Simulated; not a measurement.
# Charge state −1 of La_Mg in MgF2 (P4_2/mnm), part 2 of 2

Aim: the structure, spin and electronic states of La_Mg in MgF2 (P4_2/mnm) with charge −1. The model is a cell of 72 host atoms with 1 Mg taken out and 1 La put in.

Plane-wave PAW DFT, PBEsol; relaxation and single points of a defect supercell at fixed charge in a uniform background.

So far: The structure; Geometry, PBEsol.

## Step 2: Geometry, PBEsol (continued)

Level of this step: plane-wave PAW DFT, PBEsol; relaxation of all atoms of a defect supercell at fixed charge in a uniform background; PAW set soft_1.

Relaxation path:

```
step  energy less that of the first step (eV)  largest force component (eV/Å)
   1                                   0.0000                          6.5889
   2                                  -5.1040                          2.2474
   3                                  -6.7391                          0.3342
   4                                  -6.8046                          0.2062
   5                                  -6.8588                          0.0878
   6                                  -6.8539                          0.1537
   7                                  -6.8629                          0.0159
   8                                  -6.8632                          0.0148
   9                                  -6.8634                          0.0148
  10                                  -6.8642                          0.0392
  11                                  -6.8650                          0.0506
  12                                  -6.8668                          0.0646
  13                                  -6.8533                          0.2051
  14                                  -6.8672                          0.1041
  15                                  -6.8773                          0.1191
  16                                  -6.8347                          0.3147
  17                                  -6.8794                          0.0901
  18                                  -6.8809                          0.0265
  19                                  -6.8811                          0.0213
  20                                  -6.8814                          0.0188
```

Relaxation steps 6, 13, 16 were tried and not accepted.

The atoms that moved most (Å, from the sites as typed, ahead of the random displacement):

```
atom      dx      dy      dz  length
 F54   0.285   0.070   0.418   0.511
 F48   0.247   0.032  -0.412   0.482
 F15  -0.439  -0.014  -0.015   0.439
 F53   0.267  -0.299  -0.003   0.401
 F34  -0.028   0.114   0.262   0.287
 F28  -0.038   0.094  -0.252   0.271
La68   0.058  -0.228   0.011   0.235
 F71   0.127   0.150   0.005   0.197
```

The largest force component ends at 0.0188 eV/Å, within the tolerance of 0.02 eV/Å. The energy fell by 6.88 eV, counted from the randomly displaced start.

Neighbours of La68 at the end:

```
atom  distance (Å)
 F15         2.248
 F71         2.318
 F54         2.331
 F48         2.337
 F34         2.397
 F28         2.399
Mg56         3.176
Mg62         3.194
```

## Step 3: Single point

The relaxed structure is kept and the sampling changed to a 2×2×2 shifted mesh. This run also reports how far each state near the gap is spread, and the spin density at the nuclei.

The sampling is now a 2×2×2 shifted mesh.

Contents of qm1_M2.point/input.yaml:

```yaml
crystal:
  checkpoint: "../qm1_M2.relax.run"
  host: checkpoint
total_charge: -1
basis:
  ecutwfc: 420
  xc_grid: 2
hamiltonian:
  xc: pbesol
  pseudopotentials: { kind: paw, paw: { folder: soft_1 }, xc_functional: pbe }
kpoints:
  mp_grid: { grid: [2, 2, 2], shift: [0.5, 0.5, 0.5] }
magnetization:
  spin_polarized: true
  initial_magnetization: 2
  spin_locking: { lock_magnetization: hard }
scf:
  occupations: { method: fermi_dirac, width: 0.01 }
  max_iter: 80
output:
  forces: true
  eigenvalues: true
  charged_corrections:
    epsilon: [2.03, 2.03, 2.06]
    static_epsilon: [5.73, 5.73, 4.84]
    defect_position: [0.5, 0.5, 0.666667]
  eigenstates: { localisation: true }
  populations: true
  efg: {}
  band_densities: [{ bands: [v1, v1] }, { bands: [c1, c1] }]
  write_density: true
  write_potential: true
  volumetric_format: npy
checkpoint:
  read: "../qm1_M2.relax.run"
  write: "../qm1_M2.point.run"
  compress: false
  write_wavefunctions: false
  write_every: 100000
```

Started as:

```sh
$ dft run input.yaml --threads 4 --pin off --max-ram 7536MiB --backend cpu --events-out ev --progress --plain --runs-dir out
```

Numbers of over 12 decimals in the logs are rounded to 6 here.

The program printed:

```text
[...]
crystal.checkpoint: the structure is that of <dir>, a `relax` run, at its step 20: its result, under pbesol at a charge of -1 e; 72 atoms read, 0 with a starting moment; crystal.structure_sha256 for this input is
La: projections on atomic orbitals take those of the free atom [Kr 4d10] 4f0 5s2 5p6 5d1 6s2, of charge +0.00 (hamiltonian.pseudopotentials.projection_atoms); the dataset's partial waves leave at most 1.9e-5 of an orbital's norm unspanned inside its sphere
La: output.efg is read without spin–orbit coupling, which moves field gradients at and beside such atoms by some per cent and up to a factor of two; PAW files take it under magnetization.noncollinear and magnetization.spin_orbit
[...]
Crystal: 72 atoms, lattice volume = 791.292 Å³
Basis set: ecut = 420 eV, 15483 PW (Γ), exchange–correlation on 128×128×128 points (8 copies of the dense FFT grid, shifted against one another)
Bands: 362, of which v1, the nominal top of the filled ones, is band 289 counted from 1 (288 counted from 0)
Symmetry: 1 space group operations
[...]
k-points: 4 of 8 (time reversal used)
[...]
Stability of the state it starts from, as read at its close in the collinear treatment: not read negative (Ritz values of 1 − χ₀K, real part plus size of imaginary part, from 1.0 to 1.2, by its mixing steps under no symmetry); [...]
Starting moments: Σ|m| = 2 μB on 72 of 72 sites; this step starts from the density that it was given
[...]
iter 1 solved again at ethr=4.46e-7 eV; its pass at ethr=3.10e-3 eV (dr2=2.58e-3 eV) is discarded
[...]
SCF iter   8: F=-88666.927797 eV  HF=-88666.927797 eV  |F-HF|=4.79e-9  |Δ(HF+E_count)|=   1.68e-8  Δρ=8.54e-7 (↑8.54e-7 ↓7.74e-7)  dr2=1.18e-8  dr2_m=5.08e-10  M=2.000 μB ∫|m|=2.024 μB  ethr=1.73e-11  ⟨swp⟩=8.0  Hψ=16112  notcnv=0
SCF 1 converged in 8 iterations: F = -88666.927797 eV  dr2 = 1.18e-8
[...]
SCF converged after 8 iterations
[...]
Magnetization: 2.0000 μB (290.0000 up, 288.0000 down)
Absolute magnetization: 2.0268 μB (∫|ρ↑−ρ↓|, with the PAW one-centre terms)
[...]
Per-site moments (μB) at R_I (Å): [(0.0051625, 0.817334), (0.00296076, 0.811387), (0.00330481, 0.828286), [... 69 left out ...]
Free energy (F): -88666.927797 eV
[...]
Internal energy: -88666.927797 eV  (E = F + TS)
E sigma→0 (E₀):  -88666.927797 eV
Entropy (-TS):   -0.000000 eV (-0.000 meV/atom)
Fermi energy:    10.198717 (↑ 10.473865, ↓ 6.320570) eV
[...]
--- Forces (eV/Å), atoms counted from 1 ---
  atom   1  Mg    -0.00397376    -0.00599416    -0.00155546
  atom   2  Mg    -0.00014707    -0.00505711    -0.00357972
  [... 12 atoms left out ...]
  atom  15  F      0.01232355    -0.00160980     0.02336987
  [... 12 atoms left out ...]
  atom  28  F      0.01003513    -0.00406164    -0.02374800
  [... 5 atoms left out ...]
  atom  34  F      0.00608506    -0.02749366     0.02196771
  atom  35  F     -0.01060037    -0.00788537     0.00272764
  [... 12 atoms left out ...]
  atom  48  F     -0.00713566     0.00886850     0.02663385
  [... 5 atoms left out ...]
  atom  54  F     -0.01409263    -0.00076824     0.00537450
  [... 1 atom left out ...]
  atom  56  Mg     0.00820488     0.01060222     0.00732305
  [... 5 atoms left out ...]
  atom  62  Mg    -0.00462507     0.00787044     0.00262024
  [... 5 atoms left out ...]
  atom  68  La    -0.01449514     0.01905005    -0.03729762
  [... 2 atoms left out ...]
  atom  71  F      0.00182202    -0.00976314    -0.00663590
  [... 1 atom left out ...]
  max |Σ_I F_I| component: 2.56e-5 eV/Å
--- PAW observables at the nuclei: V_zz in 10²¹ V/m², potentials from the cell's mean, atoms counted from 1 ---
  [... 28 lines on atoms farther from the defect left out ...]
  atom  15  F  V_zz =    +3.670691   η = 0.6844   by run symmetry: allowed
            electrostatic potential = -735.766898 V   contact ρ = 3115.902588 e/Å³   contact ρ_s (e/Å³): all electrons +0.407240, valence +0.419805
  [... 24 lines on atoms farther from the defect left out ...]
  atom  28  F  V_zz =    +4.697869   η = 0.5492   by run symmetry: allowed
[...]
atom  34  F  V_zz =    +4.747157   η = 0.5303   by run symmetry: allowed
[...]
atom  35  F  V_zz =    -4.574580   η = 0.3490   by run symmetry: allowed
[...]
atom  48  F  V_zz =    +4.144699   η = 0.4063   by run symmetry: allowed
[...]
atom  54  F  V_zz =    +4.115349   η = 0.3929   by run symmetry: allowed
[...]
atom  56  Mg V_zz =    +0.787576   η = 0.8629   by run symmetry: allowed
[...]
atom  62  Mg V_zz =    +0.789806   η = 0.8557   by run symmetry: allowed
[...]
atom  68  La V_zz =    +6.502920   η = 0.2682   by run symmetry: allowed
[...]
atom  71  F  V_zz =    -3.646984   η = 0.9697   by run symmetry: allowed
[...]
F Makov-Payne    = n/a  (the rows are of the electrons' constant alone; dft place-levels tells what screens the charge)
[...]
--- Band table (eV; the first three rows and the last of 8) ---
[...]
[... further k-points left out ...]
--- Löwdin populations: 72 sites ---
  site symbol       q [e]    m [muB]
     0     Mg      8.3865     0.0417
     1     Mg      8.3695     0.0251
  [... 12 atoms left out ...]
    14      F      7.5780     0.0026
  [... 12 atoms left out ...]
    27      F      7.6424     0.0100
  [... 5 atoms left out ...]
    33      F      7.6414     0.0103
    34      F      7.7710     0.0052
  [... 12 atoms left out ...]
    47      F      7.6128     0.0114
  [... 5 atoms left out ...]
    53      F      7.6099     0.0119
  [... 1 atom left out ...]
    55     Mg      8.3654     0.0263
  [... 5 atoms left out ...]
    61     Mg      8.3636     0.0245
  [... 5 atoms left out ...]
    67     La     10.5102     0.9014
  [... 2 atoms left out ...]
    70      F      7.6135     0.0059
  [... 1 atom left out ...]
  spilling = 0.004332 (of n_electrons = 578.000000)
--- Band densities, each state counted as filled ---
  window                                       electrons  max residual (eV)  cut levels
  bands: [v1, v1]                    1.000000 + 1.000000             2.0e-4           0
  bands: [c1, c1]                    1.000000 + 1.000000             3.9e-4           0
```

It took 4 min on 4 threads of Arm Neoverse V1, shared host; peak memory 5.4 GiB.

Under PBEsol at a 2×2×2 shifted mesh the largest force component on this structure is 0.04 eV/Å.

States next to the filling edge at the first k-point, on the run's own zero (eigenstates.tsv). The participation number counts the atoms that a state is spread over, of 72; bands count from 0.

```
spin  band  energy (eV)  occupation  participation  largest share on  share
down   282        2.285        1.00           27.7               F21   0.09
down   283        2.295        1.00           28.4               F59   0.07
down   284        2.327        1.00           19.7               F53   0.14
down   285        2.388        1.00           12.7               F45   0.23
down   286        2.454        1.00           15.0               F39   0.18
down   287        2.564        1.00           17.9               F39   0.16
down   288       10.075        0.00           63.1              La68   0.03
down   289       10.886        0.00            1.2              La68   0.92
down   290       10.909        0.00            1.2              La68   0.91
down   291       10.924        0.00            1.2              La68   0.92
down   292       10.946        0.00            1.2              La68   0.90
  up   284        2.306        1.00           26.7               F59   0.08
  up   285        2.374        1.00           12.2               F45   0.23
  up   286        2.439        1.00           15.1               F39   0.18
  up   287        2.554        1.00           17.8               F39   0.16
  up   288        9.616        1.00           14.1              La68   0.21
  up   289       10.319        1.00           10.0              La68   0.30
  up   290       10.639        0.00            1.5              La68   0.83
  up   291       10.711        0.00            1.3              La68   0.87
  up   292       10.738        0.00            1.2              La68   0.91
  up   293       10.800        0.00            1.6              La68   0.79
  up   294       10.812        0.00            2.1              La68   0.68
```

Under PBEsol at the first k-point of a 2×2×2 shifted mesh, the highest filled state is spin up, spread over 10 of 72 atoms, and the lowest empty one, 0.24 eV below it, is spin down, spread over 63 of 72 atoms.

Löwdin populations of the atoms near the centre, and their excess over far atoms of the same element, which can also hold differences between inequivalent host sites (the log counts sites from 0):

```csv
atom,distance from the centre (Å),electrons,excess
La68,0.24,10.510,-
F71,2.19,7.613,-0.167
F28,2.26,7.642,-0.138
F34,2.27,7.641,-0.139
F15,2.33,7.578,-0.202
F48,2.43,7.613,-0.167
F54,2.44,7.610,-0.170
Mg62,3.17,8.364,-0.009
```

The largest moments in the atoms' spheres: La68 0.22, F53 0.03, F54 0.01, F48 0.01, F51 0.01, Mg49 0.01 μB.

Contact couplings A = (2/3) μ0 ge μB gN μN ρs / (2S h), for each element's most abundant magnetic isotope:

```
atom  isotope  distance from the centre (Å)  contact spin density (e/Å³)  A (MHz)
 F53      19F                          3.91                         1.67    519.3
La68    139La                          0.24                         7.36    346.9
 F16      19F                          4.12                        0.835    260.4
 F10      19F                          4.13                        0.789    246.0
 F51      19F                          3.47                        0.789    245.9
  F3      19F                          3.61                        0.788    245.5
  F9      19F                          3.61                        0.690    214.9
 F33      19F                          3.51                        0.520    162.1
  F5      19F                          5.55                        0.514    160.2
 F35      19F                          3.46                        0.509    158.6
```

Spin density in the ab plane at fractional z = 0.667, through the centre, with atoms of Mg and F and La within 0.45 Å of it.

Values in e/Å³, 13 rows by 16 columns, each cell a mean:
```
0.00 0.00 0.00 0.00 0.00 0.00 0.00 0.00 0.00 0.00 0.00 0.00 0.00 0.00 0.00 0.00
0.00 0.00 0.00 0.00 0.00 0.01 0.00 0.00 0.00 0.00 0.00 0.00 0.00 0.01 0.00 0.00
0.00 0.00 0.00 0.00 0.00 0.00 0.00 0.00 0.00 0.00 0.00 0.00 0.00 0.00 0.00 0.00
0.00 0.00 0.00 0.00 0.00 0.00 0.01 0.01 0.00 0.00 0.00 0.00 0.00 0.00 0.00 0.00
0.00 0.00 0.01 0.00 0.00 0.01 0.03 0.04 0.02 0.00 0.00 0.00 0.00 0.00 0.00 0.00
0.00 0.00 0.00 0.00 0.00 0.02 0.06 0.08 0.03 0.00 0.00 0.00 0.00 0.00 0.00 0.00
0.00 0.00 0.00 0.00 0.00 0.01 0.04 0.09 0.12 0.06 0.01 0.00 0.00 0.00 0.00 0.00
0.00 0.00 0.00 0.00 0.00 0.00 0.01 0.02 0.08 0.07 0.03 0.01 0.00 0.00 0.00 0.00
0.00 0.00 0.00 0.00 0.00 0.00 0.00 0.03 0.12 0.13 0.07 0.02 0.01 0.03 0.00 0.00
0.00 0.00 0.00 0.00 0.00 0.00 0.01 0.03 0.06 0.06 0.04 0.02 0.00 0.00 0.00 0.00
0.00 0.00 0.00 0.00 0.00 0.00 0.01 0.02 0.02 0.01 0.03 0.02 0.00 0.00 0.00 0.00
0.00 0.00 0.00 0.00 0.00 0.00 0.00 0.01 0.01 0.00 0.05 0.02 0.00 0.00 0.00 0.00
0.00 0.00 0.00 0.00 0.00 0.00 0.00 0.00 0.00 0.00 0.00 0.00 0.00 0.00 0.00 0.00
```
Columns run along a (9.3 Å), rows up along b (9.3 Å). Atoms in or near the plane, at fractional coordinates: Mg at (0.00, 0.00), F at (0.30, 0.35), F at (0.15, 0.14), Mg at (0.00, 0.50), F at (0.35, 0.85), F at (0.16, 0.65), Mg at (0.50, 0.00), F at (0.84, 0.35), F at (0.68, 0.12), La at (0.51, 0.48), F at (0.85, 0.85), F at (0.67, 0.67).

Electrostatic potential energy in the ab plane at fractional z = 0.667, through the centre, with atoms of Mg and F and La within 0.45 Å of it. With pseudopotentials it is smooth inside the atoms' cores, unlike the true potential.

Ten even steps from '_' (-46 eV) to '@' (11 eV), each cell a mean:
```
__..##@@@@@@@@@@@@@@%%++____..**@@@@@@@@@@@@@@%%==__
==**%%@@@@@@@@@@%%##%%%%++==**%%@@@@@@@@@@%%##%%##++
%%%%@@@@@@@@@@%%--::==%%%%%%%%@@@@@@@@@@%%--..--%%%%
@@@@@@@@@@@@@@**..__::%%@@@@@@@@@@@@@@@@##..__::%%@@
@@@@@@@@@@@@@@%%==--++@@@@@@@@@@@@@@@@@@%%==--**@@@@
@@@@@@@@@@@@@@@@%%%%@@@@@@@@@@@@@@@@@@@@@@@@@@@@@@@@
@@@@@@##**%%@@@@@@@@@@@@@@@@@@@@++--++%%@@@@@@@@@@@@
@@@@##--..--%%@@@@@@@@@@@@@@@@%%::__::##@@@@@@@@@@@@
@@@@**::__--%%@@@@@@@@@@@@%%@@%%--..--%%@@@@@@@@@@@@
##%%%%++==**@@@@@@@@@@%%##**##%%####%%@@@@@@@@@@%%##
..--##%%@@@@@@@@@@@@%%++--::--++%%@@@@@@@@@@@@%%**::
____**%%@@@@@@@@@@%%**----==----##%%@@@@@@@@@@%%--__
__..**%%@@@@@@@@@@%%**::==##==::**%%@@@@@@@@@@%%==__
==**%%@@@@@@@@%%##%%##--::--::==##%%@@@@@@####%%##++
%%%%@@@@@@@@##--::++%%**======##%%@@@@@@##::::==%%%%
@@@@@@@@@@@@++..__--%%%%%%##%%@@@@@@@@@@**....--%%@@
@@@@@@@@@@@@##----**@@@@@@@@@@@@@@@@@@@@%%==--**@@@@
@@@@@@@@@@@@@@%%%%@@@@@@@@@@@@@@@@@@@@@@@@@@@@@@@@@@
@@@@@@%%##@@@@@@@@@@@@@@@@@@@@@@@@@@@@@@@@@@@@@@@@@@
@@@@##--::++@@@@@@@@@@@@@@@@@@@@%%++++%%@@@@@@@@@@@@
@@@@++..__--@@@@@@@@@@@@@@@@@@@@==....++@@@@@@@@@@@@
##%%##----**@@@@@@@@@@%%####%%%%++..::++@@@@@@@@%%##
..==%%%%%%@@@@@@@@@@%%**::..--##%%****@@@@@@@@%%**::
__..**@@@@@@@@@@@@@@%%--______**%%@@@@@@@@@@@@%%--__
```
Columns run along a (9.3 Å; values clipped at the 3rd and 97th percentile), rows up along b (9.3 Å). Atoms in or near the plane, at fractional coordinates: Mg at (0.00, 0.00), F at (0.30, 0.35), F at (0.15, 0.14), Mg at (0.00, 0.50), F at (0.35, 0.85), F at (0.16, 0.65), Mg at (0.50, 0.00), F at (0.84, 0.35), F at (0.68, 0.12), La at (0.51, 0.48), F at (0.85, 0.85), F at (0.67, 0.67).

Valence density in the ab plane at fractional z = 0.667, through the centre, with atoms of Mg and F and La within 0.45 Å of it. It is the smooth field of the valence electrons, not physical close to the nuclei.

Values in e/Å³, 13 rows by 16 columns, each cell a mean:
```
 6  0  0  0  0  0  0  3  6  0  0  0  0  1  0  4
 0  0  0  0  1  7  4  0  0  0  0  0  1  7  4  0
 0  0  0  0  1  4  2  0  0  0  0  0  1  4  2  0
 0  0  2  1  0  0  0  0  0  1  4  2  0  0  0  0
 0  1  9  4  0  0  0  0  0  1  7  4  0  0  0  0
 3  0  1  1  0  0  0  1  1  1  1  0  0  0  0  2
14  1  0  0  0  0  1  2  2  1  0  0  0  0  0  8
 1  0  0  0  2  2  1  1  2  1  0  0  1  3  1  1
 0  0  0  1  7  6  1  0  0  0  0  0  2  8  3  0
 0  0  0  0  1  1  0  0  0  0  0  0  0  1  0  0
 0  1  6  2  0  0  0  0  0  0  2  2  0  0  0  0
 0  2  7  2  0  0  0  0  0  1  6  7  1  0  0  0
11  1  0  0  0  0  0  6 12  1  1  1  0  0  0  7
```
Columns run along a (9.3 Å), rows up along b (9.3 Å). Atoms in or near the plane, at fractional coordinates: Mg at (0.00, 0.00), F at (0.30, 0.35), F at (0.15, 0.14), Mg at (0.00, 0.50), F at (0.35, 0.85), F at (0.16, 0.65), Mg at (0.50, 0.00), F at (0.84, 0.35), F at (0.68, 0.12), La at (0.51, 0.48), F at (0.85, 0.85), F at (0.67, 0.67).

From the caveats of place-levels on the PBEsol run of this state at a 2×2×2 shifted mesh, each cut to its opening words:

- charge −1 (2 μB): it parts from the run at its places by a charge that spreads by about 2.8 Å along one vector (1.6 Å or more is wide), by its potential at epsilon [2.03, 2.03, [...]
- charge −1 (2 μB): its displacements don't fall off away from the defect: farther atoms stand 0.036 Å off the host's places
- charge −1 (2 μB): its moments are held at its close (magnetization.spin_locking), by a field of 0.124 eV a Bohr magneton, and its energy and levels are of the state that this [...]

## Step 4: What came out

```
charge                                                                 : −1
total moment                                                           : 2.00 μB, locked in the input
energy over the lowest state of this charge, uncorrected               : 0.27 eV
energy gained in the first finished relaxation of this state as set up : 6.88 eV, from the randomly displaced start
largest displacement from the ideal sites                              : 0.51 Å
neighbours of La68                                                     : F 2.25, F 2.32, F 2.33, F 2.34, F 2.40, F 2.40 Å
move of La68 off its site                                              : 0.24 Å
highest filled state at the first k-point                              : spin up, spread over 10 of 72 atoms
lowest empty state at the first k-point                                : 0.24 eV below it, spin down, spread over 63 of 72 atoms
```

What this shows: At charge −1 the cell relaxes by 6.88 eV from its start (a figure that depends in part on that start) in its first finished relaxation; after the last one (PBEsol) atoms stand up to 0.51 Å from the ideal sites; at the first k-point the highest filled state is spread over 10 of 72 atoms and the lowest empty one lies 0.24 eV below it. place-levels (PBEsol) holds charge −1 at 0 μB (lowest) and 2 μB (0.33 eV over the lowest), and puts (0/−1) at 7.06 eV (with band filling) above the valence top, with a gap of 6.89 eV. Another run of this charge, with another spin or start, lies 0.27 eV lower under PBEsol at a 2×2×2 shifted mesh, so this is not the ground state. The energy fell by 6.881 eV from the randomly displaced start; against the sites as typed, F54 ends farthest off, by 0.51 Å. Under PBEsol the spin or a carrier reads as spread out; as far as it is, those hyperfine couplings shrink as the cell grows and aren't those of a centre alone. What this leaves open: PBEsol makes the gap too small and tends to spread out bound carriers; spin–orbit coupling, which can matter with heavy atoms, is left out.

[Logs are printed without paths, hosts, clocks, repeated set-up lines and the standing remarks that a program may print on its own settings, such as how far it seeks lower states.]

[Hosts, paths, dates, database ids (printed as entryN), source tags and the programs' standing remarks are cut or masked in the printed files.]

[A defect's name tells the site on which it was built; relaxed atoms can leave that site.]

[For some hosts the program warned that the k-mesh of the response run may be too coarse for force constants and the static dielectric constant; such warnings are not shown here.]
